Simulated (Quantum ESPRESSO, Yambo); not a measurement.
# CdS (Greenockite): G0W0 with Yambo, start to end, part 2 of 3

Aim: the G0W0 gap of CdS (Greenockite) on PBE, step by step.

Quantum ESPRESSO 7.5 and Yambo 5.3.0; PBE and many-body steps on it, plane waves. Known limits of the many-body steps: not at the basis limit; no spin-orbit coupling; coarse k mesh.

So far. Step 2 (Ground state): The gap is direct, at Γ. Step 3 (Bands along the symmetry lines): The gap is 1.219 eV, as in the run before at this level.

## Step 4: Empty states on the mesh, 3×3×2 mesh, 172 bands

Level of this step: DFT, PBE, plane waves, norm-conserving pseudopotentials (Quantum ESPRESSO).

The sums over transitions need many empty states on a uniform mesh; this step solves for them.

Contents of pw.in:

```
&control
  calculation = 'nscf'
  prefix = 'x'
  outdir = 'o'
  pseudo_dir = 'pseudo'
/
&system
  ibrav = 0
  nat = 4
  ntyp = 2
  ecutwfc = 94.0
  nbnd = 172
  force_symmorphic = .true.
/
&electrons
  conv_thr = 1e-9
  electron_maxstep = 80
  diago_full_acc = .true.
  diago_thr_init = 5e-6
/
ATOMIC_SPECIES
  Cd 112.41 Cd.upf
  S 32.06 S.upf
CELL_PARAMETERS angstrom
  4.1370000000 -0.0000000000 0.0000000000
  -2.0685000000 3.5827470955 0.0000000000
  0.0000000000 0.0000000000 6.7144000000
ATOMIC_POSITIONS crystal
  Cd 0.6666666667 0.3333333333 0.0000000000
  Cd 0.3333333333 0.6666666667 0.5000000000
  S 0.6666666667 0.3333333333 0.3750000000
  S 0.3333333333 0.6666666667 0.8750000000
K_POINTS automatic
  3 3 2 0 0 0
```

The run is started by

```bash
$ OMP_NUM_THREADS=1 mpirun -n 8 pw.x -nk 4 -in pw.in > pw.out
```

Log:

```text
[banner, memory and clock lines left out]
Program PWSCF v.7.5 starts

     Atomic positions and unit cell read from directory:
     o/x.save/

     Message from routine setup:
     using ibrav=0 with symmetry is DISCOURAGED, use correct ibrav instead

     bravais-lattice index     =            0
     lattice parameter (alat)  =       7.8178  a.u.
     unit-cell volume          =     671.5920 (a.u.)^3
     number of atoms/cell      =            4
     number of atomic types    =            2
     number of electrons       =        52.00
     number of Kohn-Sham states=          172
     kinetic-energy cutoff     =      94.0000  Ry
     charge density cutoff     =     376.0000  Ry
     Exchange-correlation= PBE
                           (   1   4   3   4   0   0   0)

     celldm(1)=   7.817797  celldm(2)=   0.000000  celldm(3)=   0.000000
     celldm(4)=   0.000000  celldm(5)=   0.000000  celldm(6)=   0.000000

     crystal axes: (cart. coord. in units of alat)
               a(1) = (   1.000000  -0.000000   0.000000 )
               a(2) = (  -0.500000   0.866025   0.000000 )
               a(3) = (   0.000000   0.000000   1.623012 )

     reciprocal axes: (cart. coord. in units 2 pi/alat)
               b(1) = (  1.000000  0.577350 -0.000000 )
               b(2) = (  0.000000  1.154701 -0.000000 )
               b(3) = ( -0.000000 -0.000000  0.616138 )
     Pseudo is Norm-conserving + core correction, Zval = 20.0
     Generated using ONCVPSP code by D. R. Hamann
     Using radial grid of 1368 points,  6 beta functions with:
     Pseudo is Norm-conserving + core correction, Zval =  6.0
     Generated using ONCVPSP code by D. R. Hamann
     Using radial grid of 1146 points,  6 beta functions with:
     Cd               20.00   112.41000     Cd( 1.00)
     S                 6.00    32.06000     S ( 1.00)

      6 Sym. Ops. (no inversion) found

   Cartesian axes

     site n.     atom                  positions (alat units)
         1        Cd     tau(   1) = (   0.5000000   0.2886751   0.0000000  )
         2        Cd     tau(   2) = (  -0.0000000   0.5773503   0.8115059  )
         3        S      tau(   3) = (   0.5000000   0.2886751   0.6086294  )
         4        S      tau(   4) = (  -0.0000000   0.5773503   1.4201354  )

     number of k points=     6
                       cart. coord. in units 2pi/alat
        k(    1) = (   0.0000000   0.0000000   0.0000000), wk =   0.1111111
        k(    2) = (   0.0000000   0.0000000  -0.3080692), wk =   0.1111111
        k(    3) = (   0.0000000   0.3849002   0.0000000), wk =   0.6666667
        k(    4) = (   0.0000000   0.3849002  -0.3080692), wk =   0.6666667
        k(    5) = (   0.3333333   0.5773503   0.0000000), wk =   0.2222222
        k(    6) = (   0.3333333   0.5773503  -0.3080692), wk =   0.2222222

     Dense  grid:    82519 G-vectors     FFT dimensions: (  50,  50,  80)

     The potential is recalculated from file :
     o/x.save/charge-density

     Starting wfcs are   28 randomized atomic wfcs +  144 random wfcs

     Band Structure Calculation

     End of band structure calculation

          k = 0.0000 0.0000 0.0000 ( 10251 PWs)   bands (ev):

   -94.4090 -94.4090 -55.4734 -55.4734 -55.4733 -55.4733 -55.4732 -55.4726
    -5.4127  -4.9769  -0.7634  -0.7406  -0.7406  -0.6528  -0.6528  -0.3322
    -0.3322  -0.2403  -0.2403   0.1021   2.5541   6.1680   6.1680   6.8934
[...]
[... 10 further rows ...]
[...]
75.7050  76.4942  76.4943  76.6039

          k = 0.0000 0.0000-0.3081 ( 10360 PWs)   bands (ev):

[...]
[... 10 further rows ...]
[...]
75.7541  75.7541  76.5794  76.5794

          k = 0.0000 0.3849 0.0000 ( 10331 PWs)   bands (ev):

[...]
37.7996  38.8198  39.0810  39.4437  40.3761  40.3774  40.5961  40.7104
     [... 10 further rows ...]
    71.2063  71.5376  71.7543  72.0912  72.5545  73.3488  73.4044  73.5601
    73.7562  74.3713  74.3817  74.9500

          k = 0.0000 0.3849-0.3081 ( 10356 PWs)   bands (ev):

     [... further k-points ...]

     highest occupied, lowest unoccupied level (ev):     6.9368    8.1553

     XML data file, pseudopotentials, collected wavefunctions
```

The job ended after 31 s (8 MPI ranks of Arm Neoverse V2, shared host; peak memory 1 GiB; 3.7 min of CPU time).

Numbers from this step:

- gap: 1.219 eV
- k of the valence top: 0, 0, 0
- k of the conduction bottom: 0, 0, 0
- least direct gap: 1.219 eV
- k points computed: 6
- lowest point of the top converged band, above the valence top: 67.8380 eV

On this mesh the gap is 1.219 eV.

## Step 5: Conversion and set-up

This step: Yambo 5.3.0; conversion and set-up on PBE, plane waves, norm-conserving pseudopotentials.

The states are converted to the many-body program's format and the q mesh is built.

The run is started by

```bash
$ (cd o/x.save; p2y > p2y.log; mv SAVE ../..); yambo > setup.log
```

Log:

```text
 Yambo, version 5.3.0

 [02] CORE Variables Setup
 =========================

  [02.01] Unit cells
  ==================

  Cell kind             :  HCP
  Atoms in the cell     :  Cd  S
  number of Cd atoms    :  2
  number of S  atoms    :  2

  List of atomic masses
  Mass of Cd    :  112.4100
  Mass of S     :  32.06000

  List of atomic coordinates    : [cc]
  Cd1       :  3.908898  2.256804  0.000000  order 1
  Cd2       : -0.39089E-09   4.5136       6.3442      order 2
  S1       :  3.908898  2.256804  4.758141  order 3
  S2       : -0.39089E-09   4.5136       11.102      order 4

  Alat factors          :   7.81780   6.77041  12.68838 [a.u.]
  Direct lattice volume :  671.5920 [a.u.]
  Direct lattice vectors:  A[ 1 ]  A[ 2 ]  A[ 3 ]
   A[ 1 ]:  1.000000 -0.000000  0.000000  [iru]
   7.817797 -0.000000  0.000000  [cc]
   A[ 2 ]: -0.500000  1.000000  0.000000  [iru]
  -3.908898  6.770411  0.000000  [cc]
   A[ 3 ]:  0.000000  0.000000  1.000000  [iru]
    0.00000   0.00000  12.68838  [cc]

  Recip. lattice volume :  0.369347 [a.u.]
  Recip. lattice vectors:  B[ 1 ]  B[ 2 ]  B[ 3 ]
   B[ 1 ]:  1.000000  0.500000  0.000000  [iku]
   0.803703  0.464018 -0.000000  [cc]
   B[ 2 ]:  0.000000  1.000000  0.000000  [iku]
   0.000000  0.928036 -0.000000  [cc]
   B[ 3 ]:  0.000000  0.000000  1.000000  [iku]
  -0.000000 -0.000000  0.495192  [cc]

  [02.02] Symmetries
  ==================

  Inversion symmetry    : yes
  Spatial inversion     : no
  Inversion index       :   7
  K-space Time-reversal : yes
  Magnetic symmetries   : no
  Time-reversal derived K-space symmetries:   7  12
  Group table correct   : yes
  Symmetries units      :  [cc]

   [S  1]:   1.0000       0.0000       0.0000      0.31291E-16   1.0000       0.0000       0.0000       0.0000       1.0000
   [S  2]: -0.500000  0.866025  0.000000 -0.866025 -0.500000  0.000000  0.000000  0.000000  1.000000
   [S  3]: -0.500000 -0.866025  0.000000  0.866025 -0.500000  0.000000  0.000000  0.000000  1.000000
   [S  4]:  -1.0000       0.0000       0.0000     -0.31291E-16   1.0000       0.0000       0.0000       0.0000       1.0000
   [S  5]:  0.500000  0.866025  0.000000  0.866025 -0.500000  0.000000  0.000000  0.000000  1.000000
   [S  6]:  0.500000 -0.866025  0.000000 -0.866025 -0.500000  0.000000  0.000000  0.000000  1.000000
   [S* 7]:  -1.0000      -0.0000      -0.0000     -0.31291E-16  -1.0000      -0.0000      -0.0000      -0.0000      -1.0000
   [S* 8]:  0.500000 -0.866025 -0.000000  0.866025  0.500000 -0.000000 -0.000000 -0.000000 -1.000000
   [S* 9]:  0.500000  0.866025 -0.000000 -0.866025  0.500000 -0.000000 -0.000000 -0.000000 -1.000000
   [S*10]:   1.0000      -0.0000      -0.0000      0.31291E-16  -1.0000      -0.0000      -0.0000      -0.0000      -1.0000
   [S*11]: -0.500000 -0.866025 -0.000000 -0.866025  0.500000 -0.000000 -0.000000 -0.000000 -1.000000
[...]
K_min[ 3 ] :  0.33333      0.40730E-11   0.0000     [rlu]
  Grid dimensions      :  2  3  3
  K lattice UC volume  :  0.020519 [a.u.]

  IBZ K-points                                      :   6
  BZ  K-points                                      :  18

  K/Q-points units:
  rlu = crystal or reduced units; cc = cartesian coordinates; iku = interal k-units

  K [1]          [rlu]:  0.000000  0.000000  0.000000
         WF components:  10251
  K [2]          [rlu]:  0.000000  0.000000 -0.500000
         WF components:  10360
  K [3]          [rlu]:  0.000000  0.333333  0.000000
         WF components:  10331
  K [4]          [rlu]:  0.000000  0.333333 -0.500000
         WF components:  10356
  K [5]          [rlu]:  0.333333  0.333333  0.000000
         WF components:  10374
  K [6]          [rlu]:  0.333333  0.333333 -0.500000
         WF components:  10326

  [02.05] Energies & Occupations
  ==============================

  [X] === General ===
  [X] Electronic Temperature                        :  0.000000  0.000000 [eV K]
  [X] Bosonic    Temperature                        :  0.000000  0.000000 [eV K]
  [X] Finite Temperature mode                       : no
  [X] El. density                                   :  0.52251E+24 [cm-3]
  [X] Fermi Level                                   :  6.936761 [eV]

  [X] === Gaps and Widths ===
  [X] Conduction Band Min                           :  1.218533 [eV]
  [X] Valence Band Max                              :  0.000000 [eV]
  [X] Filled Bands                                  :  26
  [X] Empty Bands                                   :   27  172
  [X] Direct Gap                                    :  1.218533 [eV]
  [X] Direct Gap localized at k                     :  1
  [X] Indirect Gap                                  :  1.218533 [eV]
  [X] Indirect Gap between kpts                     :  1  1
  [X] Last valence band width                       :  1.614494 [eV]
  [X] 1st conduction band width                     :  3.419383 [eV]

  E @ K [1]:  [eV]
  -101.3457 -101.3457  -62.4102  -62.4102  -62.4100  -62.4100  -62.4100  -62.4093
[...]
occ @ K [1]
[...]
E @ K [2]:  [eV]
[...]
occ @ K [2]
[...]
E @ K [3]:  [eV]
[...]
occ @ K [3]
[...]
E @ K [4]:  [eV]
[...]
occ @ K [4]
[...]
E @ K [5]:  [eV]
[...]
occ @ K [5]
[...]
E @ K [6]:  [eV]
[...]
occ @ K [6]
[...]
0.000000  0.000000  0.000000  0.000000  0.000000  0.000000  0.000000  0.000000
   0.000000  0.000000  0.000000  0.000000  0.000000  0.000000  0.000000  0.000000

 [03] Transferred momenta grid and indexing
 ==========================================

 IBZ Q-points                                      :   6
 BZ  Q-points                                      :  18

 K/Q-points units:
 rlu = crystal or reduced units; cc = cartesian coordinates; iku = interal k-units

 Q [1]          [rlu]:  0.000000  0.000000  0.000000
 Q [2]          [rlu]:  0.000000  0.000000 -0.500000
 Q [3]          [rlu]:  0.12044E-16  0.33333       0.0000
 Q [4]          [rlu]:  0.12044E-16  0.33333     -0.50000
 Q [5]          [rlu]:  0.333333  0.333333  0.000000
 Q [6]          [rlu]:  0.333333  0.333333 -0.500000

  [03.01] X indexes
  =================

   [03.01.01] Sigma indexes
   ========================

 [06] Game Over & Game summary
```

(Part 2 of 3 ends here.)

[Paths, hosts, dates, memory and timing lines, banners, echoed tables and standing remarks are left out of the program output.]

[Logs are printed without paths, hosts, clocks, repeated set-up lines and the standing remarks that a program may print on its own settings, such as how far it seeks lower states.]

[Runs of the session that timed out or met a known fault of the program may be left out.]

[Hosts, paths, dates, database ids (printed as entryN), source tags and the programs' standing remarks are cut or masked in the printed files.]
